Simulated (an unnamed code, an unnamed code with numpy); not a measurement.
## SiO2: Seebeck coefficient, 900 K against p-type doping, fitted and tested on a withheld row

System: SiO2, 3 Si and 6 O in the cell, space group P6_422. Cell as run: a = 5.081, b = 5.081, c = 5.560 Å, angles 90.0, 90.0, 120.0°, 9 atoms. From the study “Band extrema and thermoelectric coefficients of SiO2”.

Method: DFT PBEsol, scalar-relativistic, plane waves, PAW; PAW set soft_1 (unnamed code). Settings shared by all rows: cutoff 600 eV. Semilocal functionals usually give gaps that are too small, and light masses that are too light along with them.

Boltzmann transport in rigid bands with a constant relaxation time, without phonon drag. Mean of the diagonal.

Results; the value marked ? is withheld:

```csv
p-type doping (cm⁻³),"Seebeck coefficient, 900 K (μV/K)"
1.000e17,1075.9
1.000e18,?
3.000e18,782.8
1.000e19,679.1
3.000e19,584.4
1.000e20,480.6
3.000e20,385.8
1.000e21,281.7
```

What Seebeck coefficient, 900 K should the row at p-type doping = 1.000e18 cm⁻³ hold? Fit a suitable law to the other rows.

**Law.** For a non-degenerate semiconductor the Seebeck coefficient moves by (k/e) ln 10 = 198 μV/K for each decade of carriers, a straight line in log10 n. Only rows with |S| over 200 μV/K (a picked bound, near the onset of degeneracy) and past any maximum of |S| are used. In symbols, S = c0 + c1 log10 n, with Seebeck coefficient, 900 K in μV/K.

**Fit.** Least squares on 7 rows: the means are 19.3473 for log10 n and 610.043 for the value; the sums about the means are Sxx = 10.8383 and Sxy = -2151.63. So c1 = Sxy/Sxx = -198.521 and c0 = 610.043 − c1 × 19.3473 = 4450.88.

```
p-type doping (cm⁻³)  log10 n  computed      fit  computed − fit
            1.000e17       17    1075.9  1076.02           -0.12
            3.000e18   18.477     782.8   782.81           -0.01
            1.000e19       19     679.1   678.98            0.12
            3.000e19   19.477     584.4   584.29            0.11
            1.000e20       20     480.6   480.46            0.14
            3.000e20   20.477     385.8   385.77            0.03
            1.000e21       21     281.7   281.94           -0.24
```

The slope is -199 μV/K a decade, 100 % of the non-degenerate 198.

**Prediction.** At p-type doping = 1.000e18 cm⁻³, log10 n = 18, so the law predicts 877.50 μV/K. The computed value is 877.5 μV/K, within one unit of its last digit of the prediction. The row lies between fitted rows, so this is an interpolation. The miss is of the size of the rounding of the printed values.

Measured cost of this study's runs, whether or not they are used above (unnamed code, PBEsol, SiO2, 9 atoms, k-mesh 6×6×4, cutoff 600 eV), all on 4 threads of Arm Neoverse V1, shared host:

| run | dense mesh | runs | wall time |
| --- | --- | --- | --- |
| SCF | – | 1 | 3.2 s |
| cell relaxation | – | 2 | 15 to 17 s each |
| SCF, dense-mesh levels and bands, from a saved state | 12×12×8 | 1 | 27 s |
| SCF and states at listed k-points, from a saved state | – | 3 | 7 to 33 s each |

Each time is that of one step. Some steps read the files of earlier runs, which need not all be listed here.

[Launcher and loader lines and one remark on files are left out of these logs.]

[Logs are printed without paths, hosts, clocks, repeated set-up lines and the standing remarks that a program may print on its own settings, such as how far it seeks lower states.]

[Hosts, paths, dates, database ids (printed as entryN), source tags and the programs' standing remarks are cut or masked in the printed files.]
